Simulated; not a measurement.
# InP (P6_3mc): converging a phonon calculation, part 2 of 2

How do the frequencies of InP (P6_3mc) move with q mesh, k mesh and cutoff?

DFT LDA, scalar-relativistic, plane waves, PAW; PAW set soft_1.

So far. Step 2 (Relaxing to small forces for the phonons): The largest force component left is 0.32 meV/Å and the pressure is 0.001 GPa, within the tolerances set. The cell now holds 24.71 Å³/atom. Step 3 (The dispersion): Symmetry leaves 2 wavevectors to solve. The lowest mode among them, the acoustic zeros apart, lies at Γ and is real, 50.7 cm⁻¹. The relaxed cell has a = 4.111, c = 6.754 Å (conventional setting).

In doubt: the program warns that the response may not be converged on this k-mesh (steps 5, 6), which bears on the force constants and all frequencies.

**5. Another k mesh, k-mesh 8×8×6**

The k mesh is changed to 8×8×6 on a small fixed q mesh, to find the coarsest that serves.

The input, input.yaml:

```yaml
crystal:
  lattice:
    - [4.1109774308, 0.0, 0.0]
    - [-2.0554887154, 3.5602108895, 0.0]
    - [0.0, 0.0, 6.7539741606]
  atoms:
    - { symbol: In, position: [0.6666666667, 0.3333333333, 0.50032305] }
    - { symbol: In, position: [0.3333333333, 0.6666666667, 0.00032305] }
    - { symbol: P, position: [0.6666666667, 0.3333333333, 0.87467795] }
    - { symbol: P, position: [0.3333333333, 0.6666666667, 0.37467795] }
kpoints:
  mp_grid: { grid: [8, 8, 6] }
hamiltonian:
  xc: lda
  pseudopotentials: { kind: paw, paw: { folder: soft_1 }, xc_functional: pbe }
scf:
  occupations: { method: fixed }
output:
  eigenvalues: true
phonons:
  method: dfpt
  dielectric: true
  rigid_motions: translations
  qmesh: [2, 2, 1]
  temperatures: { t_max: 1000, t_step: 50 }
  qpath:
    path:
      - [[0.0, 0.0, 0.0], [0.5, 0.0, 0.0], [0.33333333, 0.33333333, 0.0], [0.0, 0.0, 0.0], [0.0, 0.0, 0.5], [0.5, 0.0, 0.5], [0.33333333, 0.33333333, 0.5], [0.0, 0.0, 0.5]]
      - [[0.5, 0.0, 0.5], [0.5, 0.0, 0.0]]
      - [[0.33333333, 0.33333333, 0.5], [0.33333333, 0.33333333, 0.0]]
    npoints: 10
```

Run with:

```
> dft run input.yaml --threads 8 --pin off --max-ram 16384MiB --backend cpu --events-out ev --progress --plain --runs-dir out
```

Numbers of over 12 decimals in the logs are rounded to 6 here.

Output:

```text
[...]
Crystal: 4 atoms, lattice volume = 98.851 Å³
Basis set: ecut = 420 eV, 1919 PW (Γ), exchange–correlation on 60×60×96 points (8 copies of the dense FFT grid, shifted against one another)
Bands: 22, of which v1, the nominal top of the filled ones, is band 18 counted from 1 (17 counted from 0)
Symmetry: 12 space group operations
k-points: 114 of 384 (irreducible under 2 space group operations, time reversal used)
[...]
SCF iter   1: F=—  HF=-12367.713214 eV  |F-HF|=—  |Δ(HF+E_count)|=         —  Δρ=3.33e-2  dr2=1.62e0  ethr=3.10e-3  ⟨swp⟩=5.9  Hψ=11641  notcnv=0  defer=203
[...]
SCF iter   9: F=-12367.184956 eV  HF=-12367.184956 eV  |F-HF|=1.09e-11  |Δ(HF+E_count)|=  6.98e-10  Δρ=1.52e-7  dr2=2.57e-11  ethr=1.00e-12  ⟨swp⟩=12.2  Hψ=21519  notcnv=0
SCF 1 converged in 9 iterations: F = -12367.184956 eV  dr2 = 2.57e-11
[...]
Bands: 19, of which v1, the nominal top of the filled ones, is band 18 counted from 1 (17 counted from 0)
k-points: 360
[...]
Eigensolver: Dense (360 Hₖ)
SCF iter   1: F=—  HF=-12367.177988 eV  |F-HF|=—  |Δ(HF+E_count)|=         —  Δρ=9.71e-5  dr2=6.02e-6  ethr=1.00e-1
[...]
SCF iter   3: F=-12367.177987 eV  HF=-12367.177987 eV  |F-HF|=5.64e-9  |Δ(HF+E_count)|=   4.80e-8  Δρ=6.21e-6  dr2=5.04e-8  ethr=4.30e-9
SCF 1 converged in 3 iterations: F = -12367.177987 eV  dr2 = 5.04e-8
[...]
SCF converged after 9 iterations
Free energy (F): -12367.184956 eV
[...]
Internal energy: -12367.184956 eV  (E = F + TS)
E sigma→0 (E₀):  -12367.184956 eV
Fermi energy:    7.057317 eV
[...]
--- Band table (eV; the first three rows and the last of 114) ---
  k-point 0: bands = [... 14 lower, 5.9753, 6.9343, 7.0573, 7.0573, 7.6968, 8.1544, 10.8747, 10.8747]
  k-point 1: bands = [... 14 lower, 6.0353, 6.0353, 6.9675, 6.9675, 8.2269, 8.4607, 10.9493, 10.9493]
  k-point 2: bands = [... 14 lower, 6.2062, 6.2062, 6.7390, 6.7390, 8.4377, 8.9296, 11.1646, 11.1646]
  k-point 113: bands = [... 14 lower, 4.1230, 4.1230, 5.3487, 5.3487, 9.5787, 9.5787, 11.5459, 11.5459]
[...]
ASR residual: 3.323e-5 → 0.000e0 eV/Å²; symmetrization residual: 9.896e-6 eV/Å²
  ASR residual per site (eV/Å²): 3.32e-5 3.32e-5 2.31e-5 2.31e-5
[...]
ε∞ (high-frequency dielectric tensor):
       10.925237     0.000000     0.000000
        0.000000    10.925237     0.000000
        0.000000     0.000000    11.154121
  ε⁰ (static dielectric tensor: ions relaxed, cell fixed):
       13.237669    -0.000000    -0.000000
       -0.000000    13.237669     0.000000
       -0.000000     0.000000    13.998591
  ε⁰ − ε∞ (ionic part):
        2.312432    -0.000000    -0.000000
       -0.000000     2.312432     0.000000
       -0.000000     0.000000     2.844470
[...]
Born effective charges Z* (e; rows j = field, columns β = displacement):
    site 0:
         2.30805    0.00000   -0.00000
        -0.00000    2.30805    0.00000
        -0.00000    0.00000    2.51840
    site 1:
         2.30805    0.00000    0.00000
         0.00000    2.30805   -0.00000
         0.00000   -0.00000    2.51840
    site 2:
        -2.30805   -0.00000    0.00000
         0.00000   -2.30805    0.00000
        -0.00000   -0.00000   -2.51840
    site 3:
        -2.30805   -0.00000   -0.00000
        -0.00000   -2.30805    0.00000
         0.00000   -0.00000   -2.51840
  Z* charge neutrality: 4.003e-3 e pre-enforcement
[...]
optical modes at Γ without the LO–TO term, one row a degenerate level:
      ω (cm⁻¹)  modes    IR ((D/Å)²/amu)
         50.57      2             0.0000
        163.75      1             0.0000
        301.66      1            11.9970
        305.62      2             0.0000
        306.63      2            20.1531
        334.26      1             0.0000
  optical modes at Γ + LO–TO along q̂ = [1.0000, 0.0000, 0.0000]:
      ω (cm⁻¹)  modes    IR ((D/Å)²/amu)
         50.57      2             0.0000
        163.75      1             0.0000
        301.66      1            11.9970
        305.62      2             0.0000
        306.63      1            10.0766
        334.26      1             0.0000
        337.52      1            10.0766
  optical modes at Γ + LO–TO along q̂ = [0.0000, 1.0000, 0.0000]:
      ω (cm⁻¹)  modes    IR ((D/Å)²/amu)
         50.57      2             0.0000
        163.75      1             0.0000
        301.66      1            11.9970
        305.62      2             0.0000
        306.63      1            10.0766
        334.26      1             0.0000
        337.52      1            10.0766
  optical modes at Γ + LO–TO along q̂ = [0.0000, 0.0000, 1.0000]:
      ω (cm⁻¹)  modes    IR ((D/Å)²/amu)
         50.57      2             0.0000
        163.75      1             0.0000
        305.62      2             0.0000
        306.63      2            20.1531
        334.26      1             0.0000
        337.95      1            11.9970
--- Phonons (arbitrary-q DFPT): 2 irreducible q on the 2×2×1 mesh ---
[...]
interpolated dispersion: 94 rows × 12 modes
[...]
```

The job ended after 78 s (8 threads of Arm Neoverse V2, shared host; peak memory 2.3 GiB; 9.6 min of CPU time).

The run finished; it serves as a test, and its numbers are not taken as the result.

**6. Another k mesh, k-mesh 14×14×9**

The k mesh is changed to 14×14×9 on a small fixed q mesh, to find the coarsest that serves.

Changes to input.yaml since step 5:

```diff
@@ -11,3 +11,3 @@
 kpoints:
-  mp_grid: { grid: [8, 8, 6] }
+  mp_grid: { grid: [14, 14, 9] }
 hamiltonian:
```

Output:

```text
[...]
Crystal: 4 atoms, lattice volume = 98.851 Å³
Basis set: ecut = 420 eV, 1919 PW (Γ), exchange–correlation on 60×60×96 points (8 copies of the dense FFT grid, shifted against one another)
Bands: 22, of which v1, the nominal top of the filled ones, is band 18 counted from 1 (17 counted from 0)
Symmetry: 12 space group operations
[...]
ω (cm⁻¹)  modes    IR ((D/Å)²/amu)
[...]
optical modes at Γ + LO–TO along q̂ = [0.0000, 0.0000, 1.0000]:
      ω (cm⁻¹)  modes    IR ((D/Å)²/amu)
[...]
305.73      2             0.0000
        306.56      2            20.1520
        334.26      1             0.0000
        337.89      1            11.9936
--- Phonons (arbitrary-q DFPT): 2 irreducible q on the 2×2×1 mesh ---
[...]
interpolated dispersion: 94 rows × 12 modes
[...]
[key lines of the parts left out:]
SCF converged after 9 iterations
Free energy (F): -12367.187420 eV
Fermi energy:    7.056277 eV
```

Run time: 5.1 min. Hardware: 8 threads; peak memory 4.3 GiB; 39 min of CPU time.

The highest optical mode at the zone centre (no LO-TO term) is 334.3 cm⁻¹, +0.0 cm⁻¹ against the base run.

The log warns of the k mesh: “the force constants stand on the 14×14×9 k-mesh, whose period is 9.40 times the interband length at k = (0.0000, 0.0000, 0.0000), direct gap 0.640 eV, under 14: take them and everything formed from them as unconverged”.

**7. Another cutoff, cutoff 170 eV**

The cutoff is set to 170 eV on a small fixed q mesh.

Changes to input.yaml since step 6:

```diff
@@ -11,3 +11,3 @@
 kpoints:
-  mp_grid: { grid: [14, 14, 9] }
+  mp_grid: { grid: [18, 18, 12] }
 hamiltonian:
@@ -21,4 +21,2 @@
   method: dfpt
-  dielectric: true
-  rigid_motions: translations
   qmesh: [2, 2, 1]
@@ -31 +29,3 @@
     npoints: 10
+basis:
+  ecutwfc: 170
```

Output:

```text
Warning: basis.ecutwfc = 170 eV is below the records' recommended 420 eV, and the density's cutoff is lower with it unless basis.ecutrho_ratio is high enough to keep the records' density cutoff: compare with a run at a higher cutoff
[...]
Crystal: 4 atoms, lattice volume = 98.851 Å³
Basis set: ecut = 170 eV, 525 PW (Γ), exchange–correlation on 36×36×60 points (8 copies of the dense FFT grid, shifted against one another)
Bands: 22, of which v1, the nominal top of the filled ones, is band 18 counted from 1 (17 counted from 0)
Symmetry: 12 space group operations
k-points: 259 of 3888 (time reversal used)
[...]
SCF iter   1: F=—  HF=-12337.094966 eV  |F-HF|=—  |Δ(HF+E_count)|=         —  Δρ=1.02e-1  dr2=7.86e0  ethr=3.10e-3  ⟨swp⟩=4.9  Hψ=22659  notcnv=0  defer=499
[...]
SCF iter  10: F=-12331.760822 eV  HF=-12331.760822 eV  |F-HF|=5.46e-12  |Δ(HF+E_count)|=  3.64e-11  Δρ=2.66e-8  dr2=8.42e-13  ethr=1.00e-12  ⟨swp⟩=7.1  Hψ=31257  notcnv=0
SCF 1 converged in 10 iterations: F = -12331.760822 eV  dr2 = 8.42e-13
[...]
SCF converged after 10 iterations
Free energy (F): -12331.760822 eV
[...]
Internal energy: -12331.760822 eV  (E = F + TS)
E sigma→0 (E₀):  -12331.760822 eV
Fermi energy:    7.032185 eV
[...]
--- Band table (eV; the first three rows and the last of 259) ---
  k-point 0: bands = [... 14 lower, 6.0437, 6.9534, 7.0322, 7.0322, 7.7221, 8.1688, 11.0677, 11.0677]
  k-point 1: bands = [... 14 lower, 6.0575, 6.5409, 7.0095, 7.0095, 8.0318, 8.1654, 11.0817, 11.0817]
  k-point 2: bands = [... 14 lower, 6.0972, 6.0972, 6.9517, 6.9517, 8.2370, 8.5035, 11.1806, 11.1806]
  k-point 258: bands = [... 14 lower, 3.7587, 3.7587, 5.6130, 5.6130, 9.5178, 9.5178, 11.7080, 11.7080]
[...]
ASR residual: 9.237e-6 → 0.000e0 eV/Å²; symmetrization residual: 7.940e-6 eV/Å²
  ASR residual per site (eV/Å²): 5.64e-6 5.64e-6 9.24e-6 9.24e-6
[...]
--- Phonons (arbitrary-q DFPT): 2 irreducible q on the 2×2×1 mesh ---
[...]
interpolated dispersion: 93 rows × 12 modes
[...]
zero-point energy: 0.148357 eV/cell   skipped modes (ω ≤ 0): 11, of them read as no rigid motion or as one in doubt: 8 (1.955e-2 modes/cell left out, lowest -17.63 cm⁻¹)   left out of the sums: 1.71e-3 of the cell's modes: C_V's classical limit lies that fraction below 3 k_B per atom; for a crystal, a wire or a layer, F and S can be off by more, and a phonons.interpolated_qmesh denser along its periods is the remedy for the sampling
```

Run time: 74 s. Hardware: 8 threads; peak memory 2.2 GiB; 8.9 min of CPU time.

The run finished; it serves as a test, and its numbers are not taken as the result.

**8. Another cutoff, cutoff 230 eV**

The cutoff is set to 230 eV on a small fixed q mesh.

Changes to input.yaml since step 7:

```diff
@@ -30,2 +30,2 @@
 basis:
-  ecutwfc: 170
+  ecutwfc: 230
```

Output:

```text
[...]
Crystal: 4 atoms, lattice volume = 98.851 Å³
Basis set: ecut = 230 eV, 785 PW (Γ), exchange–correlation on 48×48×72 points (8 copies of the dense FFT grid, shifted against one another)
Bands: 22, of which v1, the nominal top of the filled ones, is band 18 counted from 1 (17 counted from 0)
Symmetry: 12 space group operations
k-points: 259 of 3888 (time reversal used)
[...]
SCF iter   1: F=—  HF=-12364.693424 eV  |F-HF|=—  |Δ(HF+E_count)|=         —  Δρ=3.52e-2  dr2=1.79e0  ethr=3.10e-3  ⟨swp⟩=5.0  Hψ=23535  notcnv=0  defer=503
[...]
SCF iter  10: F=-12363.958080 eV  HF=-12363.958080 eV  |F-HF|=1.46e-11  |Δ(HF+E_count)|=  9.09e-12  Δρ=2.29e-8  dr2=6.06e-13  ethr=1.00e-12  ⟨swp⟩=8.9  Hψ=34559  notcnv=0
SCF 1 converged in 10 iterations: F = -12363.958080 eV  dr2 = 6.06e-13
[...]
SCF converged after 10 iterations
Free energy (F): -12363.958080 eV
[...]
Internal energy: -12363.958080 eV  (E = F + TS)
E sigma→0 (E₀):  -12363.958080 eV
Fermi energy:    7.046279 eV
[...]
--- Band table (eV; the first three rows and the last of 259) ---
  k-point 0: bands = [... 14 lower, 5.9867, 6.9304, 7.0463, 7.0463, 7.7777, 8.1732, 10.9677, 10.9677]
  k-point 1: bands = [... 14 lower, 6.0016, 6.5959, 7.0240, 7.0240, 8.0714, 8.1922, 10.9859, 10.9859]
  k-point 2: bands = [... 14 lower, 6.0491, 6.0491, 6.9619, 6.9619, 8.2562, 8.5225, 11.0424, 11.0424]
  k-point 258: bands = [... 14 lower, 3.6444, 3.6444, 5.5328, 5.5328, 9.4885, 9.4885, 11.5790, 11.5790]
[...]
ASR residual: 9.779e-6 → 0.000e0 eV/Å²; symmetrization residual: 3.423e-6 eV/Å²
  ASR residual per site (eV/Å²): 9.78e-6 9.78e-6 2.54e-6 2.54e-6
[...]
--- Phonons (arbitrary-q DFPT): 2 irreducible q on the 2×2×1 mesh ---
[...]
interpolated dispersion: 93 rows × 12 modes
[...]
```

Run time: 2 min. Hardware: 8 threads; peak memory 2.7 GiB; 15 min of CPU time.

The run finished; it serves as a test, and its numbers are not taken as the result.

**9. Another cutoff, cutoff 290 eV**

The cutoff is set to 290 eV on a small fixed q mesh.

Changes to input.yaml since step 8:

```diff
@@ -30,2 +30,2 @@
 basis:
-  ecutwfc: 230
+  ecutwfc: 290
```

Output:

```text
[...]
Crystal: 4 atoms, lattice volume = 98.851 Å³
Basis set: ecut = 290 eV, 1099 PW (Γ), exchange–correlation on 48×48×80 points (8 copies of the dense FFT grid, shifted against one another)
Bands: 22, of which v1, the nominal top of the filled ones, is band 18 counted from 1 (17 counted from 0)
Symmetry: 12 space group operations
k-points: 259 of 3888 (time reversal used)
[...]
SCF iter   1: F=—  HF=-12367.513115 eV  |F-HF|=—  |Δ(HF+E_count)|=         —  Δρ=3.29e-2  dr2=1.61e0  ethr=3.10e-3  ⟨swp⟩=5.4  Hψ=25242  notcnv=0  defer=488
[...]
SCF iter  10: F=-12366.976909 eV  HF=-12366.976909 eV  |F-HF|=3.64e-12  |Δ(HF+E_count)|=    0.00e0  Δρ=3.84e-8  dr2=2.47e-12  ethr=1.00e-12  ⟨swp⟩=11.0  Hψ=39216  notcnv=0
SCF 1 converged in 10 iterations: F = -12366.976909 eV  dr2 = 2.47e-12
[...]
SCF converged after 10 iterations
Free energy (F): -12366.976909 eV
[...]
Internal energy: -12366.976909 eV  (E = F + TS)
E sigma→0 (E₀):  -12366.976909 eV
Fermi energy:    7.053994 eV
[...]
--- Band table (eV; the first three rows and the last of 259) ---
  k-point 0: bands = [... 14 lower, 5.9741, 6.9310, 7.0540, 7.0540, 7.7103, 8.1623, 10.8846, 10.8846]
  k-point 1: bands = [... 14 lower, 5.9889, 6.5819, 7.0308, 7.0308, 8.0172, 8.1801, 10.9032, 10.9032]
  k-point 2: bands = [... 14 lower, 6.0337, 6.0337, 6.9645, 6.9645, 8.2350, 8.4684, 10.9589, 10.9589]
  k-point 258: bands = [... 14 lower, 3.6305, 3.6305, 5.5153, 5.5153, 9.4785, 9.4785, 11.5604, 11.5604]
[...]
ASR residual: 4.170e-5 → 0.000e0 eV/Å²; symmetrization residual: 8.668e-6 eV/Å²
  ASR residual per site (eV/Å²): 4.17e-5 4.17e-5 3.09e-5 3.09e-5
[...]
--- Phonons (arbitrary-q DFPT): 2 irreducible q on the 2×2×1 mesh ---
[...]
interpolated dispersion: 93 rows × 12 modes
[...]
```

Run time: 2.5 min. Hardware: 8 threads; peak memory 3.3 GiB; 19 min of CPU time.

The run finished; it serves as a test, and its numbers are not taken as the result.

**10. Results**

* highest optical mode at the zone centre (no LO-TO term), k-mesh 6×6×4: 334 cm⁻¹
* highest optical mode at the zone centre (no LO-TO term), k-mesh 8×8×6: 334 cm⁻¹
* highest optical mode at the zone centre (no LO-TO term), k-mesh 14×14×9: 334 cm⁻¹
* highest optical mode at the zone centre (no LO-TO term), cutoff 170 eV: 339 cm⁻¹
* highest optical mode at the zone centre (no LO-TO term), cutoff 230 eV: 336 cm⁻¹
* highest optical mode at the zone centre (no LO-TO term), cutoff 290 eV: 333 cm⁻¹

Over the whole k mesh series, coarse runs included, the lowest mode on the q mesh (acoustic modes at Γ apart) runs from 50.3 to 50.7 cm⁻¹; from 6×6×4 on all solved modes stay within 0.5 cm⁻¹ of the finest run (14×14×9), against a tolerance of 3.4. Over the whole cutoff series, coarse runs included, the lowest mode on the q mesh (acoustic modes at Γ apart) runs from -17.6 to 51.4 cm⁻¹; from 230 eV on all solved modes stay within 3.0 cm⁻¹ of the finest run (290 eV), against a tolerance of 3.4. All runs share the cell relaxed at the base settings, which is not exactly at rest under another k mesh or cutoff. The q mesh is too sparse to interpolate, so only the solved wavevectors are given. The program warns that the interpolation holds no quadrupole term, so branches close to Γ can be off in this crystal. The PAW files were made for PBE and serve the other functionals too. These are harmonic frequencies at zero temperature: anharmonic shifts, linewidths and thermal expansion are left out.

[Logs are printed without paths, hosts, clocks, repeated set-up lines and the standing remarks that a program may print on its own settings, such as how far it seeks lower states.]

[Hosts, paths, dates, database ids (printed as entryN), source tags and the programs' standing remarks are cut or masked in the printed files.]
